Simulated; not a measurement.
# How fast states decay through Be3N2, part 2 of 2

Aim: the decay constants that govern tunnelling through Be3N2.

PBE DFT, plane waves, PAW files (the session's first sound run).

So far, decay constant at the filling level, slowest listed point (Å⁻¹): step 3 (complex bands, plane (001), k-mesh 9×9×9) 0.261; step 5 (plane (110), k-mesh 15×15×15) 0.290; step 7 (plane (101)) 0.294.

## (9) Complex bands under strain, strain -0.04

This step: PBE DFT, plane waves, PAW files; complex bands by layer matching along the plane's normal.

The complex bands of the strained cell.

File input.yaml:

```yaml
crystal:
  lattice:
    - [2.7260257066, 0.0, 0.0]
    - [1.3630128533, 2.3608075133, 0.0]
    - [1.3630128533, 0.7869358378, 4.6715670363]
  atoms:
    - { symbol: Be, position: [0.14099892, 0.14099892, 0.57700324] }
    - { symbol: Be, position: [0.68230544, 0.68230544, 0.95308368] }
    - { symbol: Be, position: [0.91119323, 0.91119323, 0.26642031] }
    - { symbol: "N", position: [0.79583732, 0.79583732, 0.61248804] }
    - { symbol: "N", position: [0.29156509, 0.29156509, 0.12530473] }
kpoints:
  mp_grid: { grid: [9, 9, 9] }
scf:
  occupations: { method: fixed }
hamiltonian:
  xc: pbe
output:
  eigenvalues: true
  transmission:
    leads: [[0, 0]]
    kpoints: [[0.0, 0.0], [0.0, -0.5]]
    e_range: [-1.0, 3.86]
    de: 0.12
```

The run is started by

```
dft run input.yaml --threads 2 --pin off --max-ram 4096MiB --backend cpu --events-out ev --progress --plain --runs-dir out
```

It took 6.1 s on 2 threads of Arm Neoverse N1, shared host; peak memory 0.3 GiB.

Numbers from this step:

```
level to which the leads are filled                       : 1.532 eV from the Fermi level
decay constant at the filling level, zone centre          : 0.3167 Å⁻¹
decay constant at the filling level, slowest listed point : 0.2651 Å⁻¹
```

K parallel (0, 0); values up to 1.5 1/Å, a degenerate pair printed once or twice; energies at which all values exceed this have no row. Table of Im kz of the slowest decaying states by energy, zero at the highest filled level on the SCF mesh:

| energy (eV) | decay 1 (Å⁻¹) | decay 2 (Å⁻¹) | decay 3 (Å⁻¹) | decay 4 (Å⁻¹) |
| --- | --- | --- | --- | --- |
| -1.00 | 0.194 | - | - | - |
| -0.76 | 0.259 | - | - | - |
| -0.64 | 0.243 | - | - | - |
| -0.40 | 0.0651 | 0.0893 | - | - |
| -0.28 | 0.125 | - | - | - |
| -0.04 | 0.173 | - | - | - |
| 0.20 | 0.208 | 0.315 | - | - |
| 0.32 | 0.223 | 0.386 | - | - |
| 0.56 | 0.248 | 0.482 | 1.50 | - |
| 0.68 | 0.259 | 0.518 | 1.49 | - |
| 0.92 | 0.279 | 0.574 | 1.48 | - |
| 1.16 | 0.296 | 0.617 | 1.47 | - |
| 1.28 | 0.303 | 0.634 | 1.46 | - |
| 1.52 | 0.317 | 0.664 | 1.45 | - |
| 1.64 | 0.323 | 0.676 | 1.45 | - |
| 1.88 | 0.333 | 0.697 | 1.43 | - |
| 2.12 | 0.343 | 0.714 | 1.42 | - |
| 2.24 | 0.347 | 0.721 | 1.41 | - |
| 2.48 | 0.354 | 0.732 | 1.40 | - |
| 2.60 | 0.357 | 0.737 | 1.39 | - |
| 2.84 | 0.362 | 0.744 | 1.38 | - |
| 3.08 | 0.365 | 0.748 | 1.37 | 1.48 |
| 3.20 | 0.367 | 0.750 | 1.36 | 1.47 |
| 3.44 | 0.369 | 0.751 | 1.34 | 1.44 |
| 3.56 | 0.370 | 0.751 | 1.34 | 1.43 |
| 3.80 | 0.370 | 0.750 | 1.32 | 1.41 |

K parallel (0, -0.5); values up to 1.5 1/Å, a degenerate pair printed once or twice; energies at which all values exceed this have no row. Table of Im kz of the slowest decaying states by energy, zero at the highest filled level on the SCF mesh:

| energy (eV) | decay 1 (Å⁻¹) | decay 2 (Å⁻¹) | decay 3 (Å⁻¹) |
| --- | --- | --- | --- |
| -1.00 | 0.134 | 0.339 | 0.491 |
| -0.76 | 0.190 | 0.398 | 0.498 |
| -0.52 | 0.226 | 0.444 | 0.505 |
| -0.28 | 0.251 | 0.481 | 0.511 |
| -0.04 | 0.269 | 0.511 | 0.517 |
| 0.20 | 0.281 | 0.522 | 0.537 |
| 0.32 | 0.285 | 0.525 | 0.548 |
| 0.56 | 0.289 | 0.530 | 0.568 |
| 0.80 | 0.289 | 0.534 | 0.585 |
| 1.04 | 0.285 | 0.538 | 0.599 |
| 1.28 | 0.277 | 0.542 | 0.611 |
| 1.52 | 0.265 | 0.545 | 0.621 |
| 1.76 | 0.248 | 0.548 | 0.629 |
| 2.00 | 0.227 | 0.550 | 0.636 |
| 2.24 | 0.198 | 0.551 | 0.641 |
| 2.48 | 0.159 | 0.552 | 0.645 |
| 2.60 | 0.133 | 0.552 | 0.647 |
| 2.84 | 0.0370 | 0.552 | 0.649 |
| 3.08 | 0.551 | 0.650 | - |
| 3.32 | 0.549 | 0.650 | - |
| 3.56 | 0.546 | 0.649 | - |
| 3.80 | 0.543 | 0.647 | - |

At the listed wavevectors the last open channel is at -0.04 eV and the next at +2.96 eV on the grid. At +1.52 eV, the grid energy nearest the filling level (the middle of the gap on the SCF mesh), the slowest state at the listed wavevectors decays with κ = 0.265 Å⁻¹, its amplitude falling by e over 3.8 Å; the first such run, plane (001), gave 0.261 Å⁻¹ over as many of its listed wavevectors.

## (10) Band edges under strain, strain -0.02

This step: PBE DFT, plane waves, PAW files.

The edges again under strain -0.02, with the ions at fixed fractions.

File input.yaml:

```yaml
crystal:
  lattice:
    - [2.7828179088, 0.0, 0.0]
    - [1.3914089544, 2.4099910031, 0.0]
    - [1.3914089544, 0.8033303344, 4.7688913495]
  atoms:
    - { symbol: Be, position: [0.14099892, 0.14099892, 0.57700324] }
    - { symbol: Be, position: [0.68230544, 0.68230544, 0.95308368] }
    - { symbol: Be, position: [0.91119323, 0.91119323, 0.26642031] }
    - { symbol: "N", position: [0.79583732, 0.79583732, 0.61248804] }
    - { symbol: "N", position: [0.29156509, 0.29156509, 0.12530473] }
kpoints:
  mp_grid: { grid: [9, 9, 9] }
  band_path: { path: [VBM, CBM], npoints: 30 }
scf:
  occupations: { method: fixed }
hamiltonian:
  xc: pbe
output:
  eigenvalues: true
```

It took 7.1 s on 2 threads; peak memory 0.3 GiB.

Numbers from this step:

```
free energy         : -1051.2185 eV
Fermi energy        : 8.702 eV
gap on the k-mesh   : 3.019 eV
gap on path         : 2.823 eV, by band count; negative where bands overlap
direct gap on path  : 3.951 eV
edge places on path : 0, 1.376 1/A along the path
```

The electronic bands at the labelled points (eV, zero at the Fermi level (highest filled level under fixed occupations); v1 is the highest filled band, c1 the lowest empty one):

| point | v4 | v3 | v2 | v1 | c1 | c2 |
| --- | --- | --- | --- | --- | --- | --- |
| VBM | -1.26 | -0.48 | 0.00 | 0.00 | 6.66 | 8.26 |
| halfway | -3.28 | -2.66 | -0.82 | -0.80 | 6.26 | 8.19 |
| CBM | -3.69 | -3.67 | -1.41 | -1.13 | 2.82 | 7.94 |

The searched edges give 2.82 eV, under the 3.02 eV of the mesh, which misses an edge.

## (11) Complex bands under strain, strain -0.02

This step: PBE DFT, plane waves, PAW files; complex bands by layer matching along the plane's normal.

input.yaml: that of step 10 with these lines changed.

```diff
@@ -13,3 +13,2 @@
   mp_grid: { grid: [9, 9, 9] }
-  band_path: { path: [VBM, CBM], npoints: 30 }
 scf:
@@ -20 +19,6 @@
   eigenvalues: true
+  transmission:
+    leads: [[0, 0]]
+    kpoints: [[0.0, 0.0], [0.0, -0.5]]
+    e_range: [-1.0, 3.82]
+    de: 0.12
```

The job ended after 7.8 s (2 threads; peak memory 0.3 GiB).

This step gave:

| Property | Result |
| --- | --- |
| level to which the leads are filled | 1.510 eV from the Fermi level |
| decay constant at the filling level, zone centre | 0.3090 Å⁻¹ |
| decay constant at the filling level, slowest listed point | 0.2633 Å⁻¹ |

K parallel (0, 0); values up to 1.5 1/Å, a degenerate pair printed once or twice; energies at which all values exceed this have no row. Table of Im kz of the slowest decaying states by energy, zero at the highest filled level on the SCF mesh:

| energy (eV) | decay 1 (Å⁻¹) | decay 2 (Å⁻¹) | decay 3 (Å⁻¹) | decay 4 (Å⁻¹) |
| --- | --- | --- | --- | --- |
| -1.00 | 0.120 | - | - | - |
| -0.64 | 0.247 | - | - | - |
| -0.28 | 0.114 | - | - | - |
| -0.04 | 0.165 | - | - | - |
| 0.08 | 0.185 | 0.210 | - | - |
| 0.32 | 0.216 | 0.389 | 1.49 | - |
| 0.68 | 0.253 | 0.521 | 1.48 | - |
| 1.04 | 0.281 | 0.600 | 1.46 | - |
| 1.40 | 0.303 | 0.652 | 1.44 | - |
| 1.76 | 0.320 | 0.688 | 1.42 | - |
| 2.12 | 0.333 | 0.714 | 1.40 | - |
| 2.48 | 0.343 | 0.731 | 1.38 | 1.50 |
| 2.72 | 0.347 | 0.738 | 1.37 | 1.47 |
| 3.08 | 0.352 | 0.745 | 1.35 | 1.44 |
| 3.44 | 0.353 | 0.746 | 1.33 | 1.40 |
| 3.80 | 0.351 | 0.743 | 1.30 | 1.36 |

K parallel (0, -0.5); values up to 1.5 1/Å, a degenerate pair printed once or twice; energies at which all values exceed this have no row. The Im kz of the slowest decaying states by energy, zero at the highest filled level on the SCF mesh:

| energy (eV) | decay 1 (Å⁻¹) | decay 2 (Å⁻¹) | decay 3 (Å⁻¹) |
| --- | --- | --- | --- |
| -1.00 | 0.107 | 0.314 | 0.478 |
| -0.88 | 0.146 | 0.350 | 0.482 |
| -0.76 | 0.175 | 0.381 | 0.486 |
| -0.64 | 0.197 | 0.408 | 0.489 |
| -0.52 | 0.216 | 0.432 | 0.493 |
| -0.40 | 0.231 | 0.453 | 0.496 |
| -0.28 | 0.244 | 0.471 | 0.499 |
| -0.04 | 0.264 | 0.504 | 0.505 |
| 0.08 | 0.271 | 0.508 | 0.518 |
| 0.20 | 0.277 | 0.510 | 0.531 |
| 0.32 | 0.281 | 0.513 | 0.543 |
| 0.44 | 0.285 | 0.515 | 0.553 |
| 0.56 | 0.287 | 0.518 | 0.563 |
| 0.68 | 0.288 | 0.520 | 0.572 |
| 0.80 | 0.287 | 0.522 | 0.581 |
| 0.92 | 0.286 | 0.524 | 0.589 |
| 1.04 | 0.284 | 0.526 | 0.596 |
| 1.16 | 0.280 | 0.528 | 0.602 |
| 1.28 | 0.276 | 0.530 | 0.608 |
| 1.52 | 0.263 | 0.533 | 0.618 |
| 1.64 | 0.255 | 0.534 | 0.623 |
| 1.76 | 0.246 | 0.536 | 0.627 |
| 1.88 | 0.236 | 0.537 | 0.630 |
| 2.00 | 0.224 | 0.538 | 0.633 |
| 2.12 | 0.210 | 0.538 | 0.636 |
| 2.24 | 0.194 | 0.539 | 0.639 |
| 2.36 | 0.175 | 0.539 | 0.641 |
| 2.48 | 0.153 | 0.539 | 0.643 |
| 2.60 | 0.125 | 0.539 | 0.644 |
| 2.72 | 0.0858 | 0.539 | 0.645 |
| 2.84 | 0.539 | 0.646 | - |
| 3.08 | 0.537 | 0.647 | - |
| 3.20 | 0.536 | 0.647 | - |
| 3.32 | 0.535 | 0.647 | - |
| 3.44 | 0.533 | 0.646 | - |
| 3.56 | 0.532 | 0.646 | - |
| 3.68 | 0.530 | 0.645 | - |
| 3.80 | 0.528 | 0.643 | - |

At the listed wavevectors the last open channel is at -0.04 eV and the next at +2.84 eV on the grid. At +1.52 eV, the grid energy nearest the filling level (the middle of the gap on the SCF mesh), the slowest state at the listed wavevectors decays with κ = 0.263 Å⁻¹, its amplitude falling by e over 3.8 Å; the first such run, plane (001), gave 0.261 Å⁻¹ over as many of its listed wavevectors.

## (12) Band edges under strain, strain 0.02

This step: PBE DFT, plane waves, PAW files.

The edges again under strain +0.02, with the ions at fixed fractions.

File input.yaml:

```yaml
crystal:
  lattice:
    - [2.8964023132, 0.0, 0.0]
    - [1.4482011566, 2.5083579829, 0.0]
    - [1.4482011566, 0.8361193276, 4.9635399761]
  atoms:
    - { symbol: Be, position: [0.14099892, 0.14099892, 0.57700324] }
    - { symbol: Be, position: [0.68230544, 0.68230544, 0.95308368] }
    - { symbol: Be, position: [0.91119323, 0.91119323, 0.26642031] }
    - { symbol: "N", position: [0.79583732, 0.79583732, 0.61248804] }
    - { symbol: "N", position: [0.29156509, 0.29156509, 0.12530473] }
kpoints:
  mp_grid: { grid: [9, 9, 9] }
  band_path: { path: [VBM, CBM], npoints: 30 }
scf:
  occupations: { method: fixed }
hamiltonian:
  xc: pbe
output:
  eigenvalues: true
```

Run time: 9.4 s. Hardware: 2 threads; peak memory 0.3 GiB.

The electronic bands at the labelled points (eV, zero at the Fermi level (highest filled level under fixed occupations); v1 is the highest filled band, c1 the lowest empty one):

| point | v4 | v3 | v2 | v1 | c1 | c2 |
| --- | --- | --- | --- | --- | --- | --- |
| VBM | -1.12 | -0.42 | 0.00 | 0.00 | 5.40 | 7.40 |
| halfway | -2.99 | -2.36 | -0.72 | -0.70 | 5.73 | 7.29 |
| CBM | -3.31 | -3.27 | -1.25 | -0.98 | 2.74 | 7.48 |

The searched edges give 2.74 eV, under the 2.91 eV of the mesh, which misses an edge.

## (13) Complex bands under strain, strain 0.02

This step: PBE DFT, plane waves, PAW files; complex bands by layer matching along the plane's normal.

input.yaml: that of step 12 with these lines changed.

```diff
@@ -13,3 +13,2 @@
   mp_grid: { grid: [9, 9, 9] }
-  band_path: { path: [VBM, CBM], npoints: 30 }
 scf:
@@ -20 +19,6 @@
   eigenvalues: true
+  transmission:
+    leads: [[0, 0]]
+    kpoints: [[0.0, 0.0], [0.0, -0.5]]
+    e_range: [-1.0, 3.74]
+    de: 0.12
```

It took 7 s on 2 threads; peak memory 0.3 GiB.

At the listed wavevectors the last open channel is at -0.04 eV and the next at +2.84 eV on the grid. At +1.40 eV, the grid energy nearest the filling level (the middle of the gap on the SCF mesh), the slowest state at the listed wavevectors decays with κ = 0.266 Å⁻¹, its amplitude falling by e over 3.8 Å; the first such run, plane (001), gave 0.261 Å⁻¹ over as many of its listed wavevectors.

## (14) Band edges under strain, strain 0.04

This step: PBE DFT, plane waves, PAW files.

The edges again under strain +0.04, with the ions at fixed fractions.

File input.yaml:

```yaml
crystal:
  lattice:
    - [2.9531945154, 0.0, 0.0]
    - [1.4765972577, 2.5575414727, 0.0]
    - [1.4765972577, 0.8525138242, 5.0608642893]
  atoms:
    - { symbol: Be, position: [0.14099892, 0.14099892, 0.57700324] }
    - { symbol: Be, position: [0.68230544, 0.68230544, 0.95308368] }
    - { symbol: Be, position: [0.91119323, 0.91119323, 0.26642031] }
    - { symbol: "N", position: [0.79583732, 0.79583732, 0.61248804] }
    - { symbol: "N", position: [0.29156509, 0.29156509, 0.12530473] }
kpoints:
  mp_grid: { grid: [9, 9, 9] }
  band_path: { path: [VBM, CBM], npoints: 30 }
scf:
  occupations: { method: fixed }
hamiltonian:
  xc: pbe
output:
  eigenvalues: true
```

Run time: 10 s. Hardware: 2 threads; peak memory 0.3 GiB; 17 s of CPU time.

The searched edges give 2.69 eV, under the 2.86 eV of the mesh, which misses an edge.

## (15) The series together

Times are for 2 threads of Arm Neoverse N1, shared host. The series side by side:

| no. | strain | gap on the k-mesh (eV) | time | memory (GiB) |
| --- | --- | --- | --- | --- |
| 1 | -0.04 | 3.065 | 6.5 s | 0.3 |
| 2 | -0.02 | 3.019 | 7.1 s | 0.3 |
| 3 | 0.02 | 2.914 | 9.4 s | 0.3 |
| 4 | 0.04 | 2.857 | 10 s | 0.3 |

## (16) Complex bands under strain, strain 0.04

This step: PBE DFT, plane waves, PAW files; complex bands by layer matching along the plane's normal.

input.yaml: that of step 14 with these lines changed.

```diff
@@ -13,3 +13,2 @@
   mp_grid: { grid: [9, 9, 9] }
-  band_path: { path: [VBM, CBM], npoints: 30 }
 scf:
@@ -20 +19,6 @@
   eigenvalues: true
+  transmission:
+    leads: [[0, 0]]
+    kpoints: [[0.0, 0.0], [0.0, -0.5]]
+    e_range: [-1.0, 3.69]
+    de: 0.12
```

It took 8 s on 2 threads; peak memory 0.31 GiB.

At the listed wavevectors the last open channel is at -0.04 eV and the next at +2.72 eV on the grid. At +1.40 eV, the grid energy nearest the filling level (the middle of the gap on the SCF mesh), the slowest state at the listed wavevectors decays with κ = 0.263 Å⁻¹, its amplitude falling by e over 3.8 Å; the first such run, plane (001), gave 0.261 Å⁻¹ over as many of its listed wavevectors.

## (17) Comparing the runs

Times are for 2 threads of Arm Neoverse N1, shared host. The runs compared:

| no. | strain | decay constant at the filling level, slowest listed point (Å⁻¹) | gap on the k-mesh (eV) | time | memory (GiB) |
| --- | --- | --- | --- | --- | --- |
| 1 | -0.04 | 0.2651 | 3.065 | 6.1 s | 0.3 |
| 2 | -0.02 | 0.2633 | 3.019 | 7.8 s | 0.3 |
| 3 | 0.02 | 0.2656 | 2.914 | 7 s | 0.3 |
| 4 | 0.04 | 0.263 | 2.857 | 8 s | 0.31 |

## (18) The same cell, other settings

In this try the input is made faulty on purpose, to show what that does.

This step: PBE DFT, plane waves, PAW files; complex bands by layer matching along the plane's normal; changed: scf.max_iter = 2.5.

input.yaml: that of step 16 with these lines changed.

```diff
@@ -2,5 +2,5 @@
   lattice:
-    - [2.9531945154, 0.0, 0.0]
-    - [1.4765972577, 2.5575414727, 0.0]
-    - [1.4765972577, 0.8525138242, 5.0608642893]
+    - [2.839610111, 0.0, 0.0]
+    - [1.4198050555, 2.459174493, 0.0]
+    - [1.4198050555, 0.819724831, 4.8662156628]
   atoms:
@@ -15,2 +15,3 @@
   occupations: { method: fixed }
+  max_iter: 2.5
 hamiltonian:
@@ -21,4 +22,4 @@
     leads: [[0, 0]]
-    kpoints: [[0.0, 0.0], [0.0, -0.5]]
-    e_range: [-1.0, 3.69]
+    kpoints: [[0.0, 0.0], [0.0, -0.5], [0.5, 0.0]]
+    e_range: [-1.0, 3.78]
     de: 0.12
```

It took 0.04 s on 2 threads; peak memory 0.05 GiB.

The input was rejected at the start.

The program's message: “Error: YAML parse error: error: line 16 column 13: invalid u64”

The change that led to it: scf.max_iter = 2.5.

## (19) What came out

```json
{"band gap": "2.78 eV", "least decay constant at mid-gap, normal to (001)": "0.261 Å⁻¹", "least decay constant at mid-gap, normal to (110)": "0.290 Å⁻¹", "least decay constant at mid-gap, normal to (101)": "0.294 Å⁻¹", "least decay constant on a mesh, normal to (001)": "0.269 Å⁻¹", "least decay constant on a mesh, normal to (110)": "0.290 Å⁻¹", "least decay constant, strain -0.04": "0.265 Å⁻¹", "least decay constant, strain -0.02": "0.263 Å⁻¹", "least decay constant, strain +0.02": "0.266 Å⁻¹", "least decay constant, strain +0.04": "0.263 Å⁻¹"}
```

With PBE, the slowest decay at the wavevectors tried is κ = 0.261 Å⁻¹, normal to (001). Through such a film the transmission near mid-gap falls as exp(−2κd), a factor of ten every 4.4 Å. The directions tried decay at nearly the same rate. A free electron under a barrier of half the gap would need a mass of 0.19 mₑ to decay at this rate. The slowest decay isn't at the zone centre. A semilocal functional narrows gaps, so real decay constants are likely larger.

[Logs are printed without paths, hosts, clocks, repeated set-up lines and the standing remarks that a program may print on its own settings, such as how far it seeks lower states.]

[Hosts, paths, dates, database ids (printed as entryN), source tags and the programs' standing remarks are cut or masked in the printed files.]
